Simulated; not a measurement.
# V_O in Al2O3 (R-3c) with several kinds of pseudopotentials, part 2 of 2

Question: how much does the pseudopotential files change the (+1/0) level of V_O in Al2O3 (R-3c), and what does each choice cost? Model: a cell of 80 host atoms with 1 O taken out.

Plane-wave DFT; relaxations with PBEsol, then single points with PBEsol, on supercells at fixed charge in a uniform background.

So far: The structure; Relaxing both charge states, PBEsol.

### Step 3. First setting: soft PAW, 420 eV

Total energies have another zero for each set of files, but a level against the valence top must not depend on them. The spread measures the error of the potentials and cutoffs, not that of the functional or the cell.

qp1_M1.fdefault/input.yaml reads:

```yaml
crystal:
  checkpoint: "../qp1_M1.relax.run"
  host: checkpoint
total_charge: 1
basis:
  ecutwfc: 420
  xc_grid: 2
hamiltonian:
  xc: pbesol
  pseudopotentials: { kind: paw, paw: { folder: soft_1 }, xc_functional: pbe }
kpoints:
  mp_grid: { grid: [1, 1, 1], shift: [0.25, 0.25, 0.25] }
magnetization:
  spin_polarized: true
  initial_magnetization: 1
  spin_locking: { lock_magnetization: hard }
scf:
  occupations: { method: fixed }
  max_iter: 60
output:
  forces: true
  charged_corrections:
    epsilon: [3.29, 3.29, 3.26]
    static_epsilon: [9.66, 9.66, 11.75]
    defect_position: [0.625, 0.277916, 0.472084]
  eigenvalues: true
checkpoint:
  write: "../qp1_M1.fdefault.run"
  compress: false
  write_wavefunctions: false
  write_every: 100000
```

On the command line:

```bash
$ dft run input.yaml --threads 8 --pin off --max-ram 18841MiB --backend cpu --events-out ev --progress --plain --runs-dir out
```

Numbers of over 12 decimals in the logs are rounded to 6 here.

Log:

```text
[...]
crystal.checkpoint: the structure is that of <dir>, a `relax` run, at its step 5: its result, under pbesol at a charge of 1 e; 79 atoms read, 0 with a starting moment; no density is read with it (checkpoint.read); crystal.structure_sha256 for this input is
[...]
Crystal: 79 atoms, lattice volume = 684.717 Å³
Basis set: ecut = 420 eV, 13355 PW (Γ), exchange–correlation on 144×144×144 points (8 copies of the dense FFT grid, shifted against one another)
Bands: 268, of which v1, the nominal top of the filled ones, is band 189 counted from 1 (188 counted from 0)
Symmetry: 1 space group operations
[...]
k-points: 1
[...]
Starting moments: Σ|m| = 1 μB on 79 of 79 sites
[...]
SCF iter   1: F=—  HF=-43303.948112 eV  |F-HF|=—  |Δ(HF+E_count)|=         —  Δρ=6.17e-2 (↑6.06e-2 ↓6.17e-2)  dr2=9.74e1  dr2_m=7.76e-2  M=1.000 μB ∫|m|=1.009 μB  β_m=0.30  ethr=3.10e-3  ⟨swp⟩=5.0  Hψ=1816  notcnv=0  defer=154
[...]
SCF iter  10: F=-43276.094431 eV  HF=-43276.094431 eV  |F-HF|=3.26e-9  |Δ(HF+E_count)|=   1.06e-7  Δρ=6.90e-7 (↑6.85e-7 ↓6.90e-7)  dr2=9.80e-9  dr2_m=2.06e-10  M=1.000 μB ∫|m|=1.030 μB  ethr=2.65e-11  ⟨swp⟩=20.0  Hψ=3739  notcnv=0
SCF 1 converged in 10 iterations: F = -43276.094431 eV  dr2 = 9.80e-9
[...]
SCF converged after 10 iterations
Stability checked in part: among states of this total moment the steps that led to this state did not find it unstable. No probe was made; neither looks for a lower state of another moment (fixed_total_moment; see scf.lower_state_search)
Magnetization: 1.0000 μB (189.0000 up, 188.0000 down)
Absolute magnetization: 1.0323 μB (∫|ρ↑−ρ↓|, with the PAW one-centre terms)
[...]
Per-site moments (μB) at R_I (Å): [(0.000187937, 0.761835), (0.019244, 0.760161), (0.000189694, 0.765800), [... 76 left out ...]
Free energy (F): -43276.094431 eV
[...]
Internal energy: -43276.094431 eV  (E = F + TS)
E sigma→0 (E₀):  -43276.094431 eV
Fermi energy:    9.806890 (↑ 9.806890, ↓ 7.324255) eV
[...]
--- Forces (eV/Å), atoms counted from 1 ---
  atom   1  Al    -0.00200626     0.00038651    -0.00087584
  atom   2  Al     0.00254583     0.00031756     0.00833161
  [... 13 atoms left out ...]
  atom  16  O     -0.00210250     0.00666384    -0.00424129
  [... 1 atom left out ...]
  atom  18  O      0.00331642     0.00048545     0.00250663
  [... 22 atoms left out ...]
  atom  41  Al    -0.00161763    -0.00084233    -0.00519382
  [... 3 atoms left out ...]
  atom  45  O     -0.00537467     0.00016715     0.00456100
  [... 6 atoms left out ...]
  atom  52  Al     0.00212545    -0.00096158    -0.00634180
  atom  53  Al    -0.00103076    -0.00337053     0.00743268
  [... 2 atoms left out ...]
  atom  56  O      0.00020868     0.00423476    -0.00505054
  atom  57  O     -0.00240877    -0.00330317    -0.00314204
  [... 21 atoms left out ...]
  atom  79  O     -0.00448614     0.00633588     0.00131734
  max |Σ_I F_I| component: 5.44e-7 eV/Å
[...]
F Makov-Payne    = n/a  (the rows are of the electrons' constant alone; dft place-levels tells what screens the charge)
[...]
--- Band table (eV) ---
[...]
```

Wall time 13 s (8 threads of Arm Neoverse V2, shared host); peak memory 2.2 GiB; 98 s of CPU time.

Both charges and the host at this setting go to place-levels, which corrects for the image charge and aligns the potentials.

levels.fdefault.yaml reads:

```yaml
host:
  run: host.fdefault.run
states: [q0.fdefault.run, qp1_M1.fdefault.run]
geometry_from:
  q0.fdefault.run: q0.relax.run
  qp1_M1.fdefault.run: qp1_M1.relax.run
  host.fdefault.run: host.relax.run
```

On the command line:

```bash
$ dft place-levels levels.fdefault.yaml -- --threads 8 --pin off --max-ram 18841MiB
```

Log:

```text
(+1/0) 2.741 eV above the valence edge, 3.296 eV under the conduction edge
  edges by pbesol, gap 6.036 eV; the host is sampled to repeats of 9.55 Å
  the defect's cells are sampled to repeats of 9.55 Å, like sampling
  charge +1: -43276.0016 eV with its correction of +0.093 eV, at epsilon [9.66, 9.66, 11.75], aligned at sites: -0.1360 eV, mean over 29 atomic sites at or beyond 4.77 Å from the defect at [0.6250, 0.2779, 0.4721], with +0.000000 for the charge's moments and [...]
  charge 0: +0.000 eV for its dipole among its images, +0.002 omitted
  of states[1] (qp1_M1.fdefault.run): how wide its charge is, is not read beside other atoms or cores, and a band state would take no correction. [...]
```

The job ended after 0.12 s (8 threads).

At this setting the gap is 6.036 eV and (+1/0) lies 2.741 eV above the valence top.

### Step 4. The other settings

In the defect's inputs only the studied keys change. One input of each further setting:

qp1_M1.fhard/input.yaml, as its differences from qp1_M1.fdefault/input.yaml of step 3:

```diff
@@ -5,3 +5,3 @@
 basis:
-  ecutwfc: 420
+  ecutwfc: 950
   xc_grid: 2
@@ -9,3 +9,3 @@
   xc: pbesol
-  pseudopotentials: { kind: paw, paw: { folder: soft_1 }, xc_functional: pbe }
+  pseudopotentials: { kind: paw, source: dft }
 kpoints:
@@ -27,3 +27,3 @@
 checkpoint:
-  write: "../qp1_M1.fdefault.run"
+  write: "../qp1_M1.fhard.run"
   compress: false
```

qp1_M1.fnc/input.yaml, as its differences from qp1_M1.fhard/input.yaml of step 4:

```diff
@@ -5,3 +5,3 @@
 basis:
-  ecutwfc: 950
+  ecutwfc: 1200
   xc_grid: 2
@@ -9,3 +9,3 @@
   xc: pbesol
-  pseudopotentials: { kind: paw, source: dft }
+  pseudopotentials: { kind: nc }
 kpoints:
@@ -27,3 +27,3 @@
 checkpoint:
-  write: "../qp1_M1.fhard.run"
+  write: "../qp1_M1.fnc.run"
   compress: false
```

### Step 5. Result against cost

Times of the states on 8 threads of Arm Neoverse V2, shared host; the host is run again at each setting:

```csv
pseudopotential files,gap (eV),(+1/0) above the valence top (eV),under the conduction bottom (eV),"level less that at harder PAW, 950 eV (meV)","time, both charge states","time, host and placing",peak memory of a state (GiB)
"soft PAW, 420 eV",6.036,2.741,3.296,0,19 s,1.4 s,2.2
"harder PAW, 950 eV",6.042,2.740,3.302,0,95 s,5.1 s,8.7
"norm-conserving, 1200 eV",6.079,2.746,3.333,5,77 s,5.6 s,8.0
```

### Step 6. What came out

```
(plus 1/0) level, soft PAW, 420 eV         : 2.74 eV
(plus 1/0) level, harder PAW, 950 eV       : 2.74 eV
(plus 1/0) level, norm-conserving, 1200 eV : 2.75 eV
```

Over the settings in the table the level spans 0.005 eV; soft PAW, 420 eV and norm-conserving, 1200 eV lie within 0.02 eV of the reference (harder PAW, 950 eV, 2.74 eV); soft PAW, 420 eV takes 20 % of its time for the two charge states. Only the charges 0 and +1 were run, each from one start, so (+1/0) need not be a change between stable states. What this leaves open: one k-point off the zone centre stands for the whole zone; PBEsol makes the gap too small and tends to spread out bound carriers.

[Logs are printed without paths, hosts, clocks, repeated set-up lines and the standing remarks that a program may print on its own settings, such as how far it seeks lower states.]

[Hosts, paths, dates, database ids (printed as entryN), source tags and the programs' standing remarks are cut or masked in the printed files.]

[Where a table of states has a column of steps, it counts the stored structures, which are thinned; the runs took as many ionic steps or more.]

[For some hosts the program warned that the k-mesh of the response run may be too coarse for force constants and the static dielectric constant; such warnings are not shown here.]
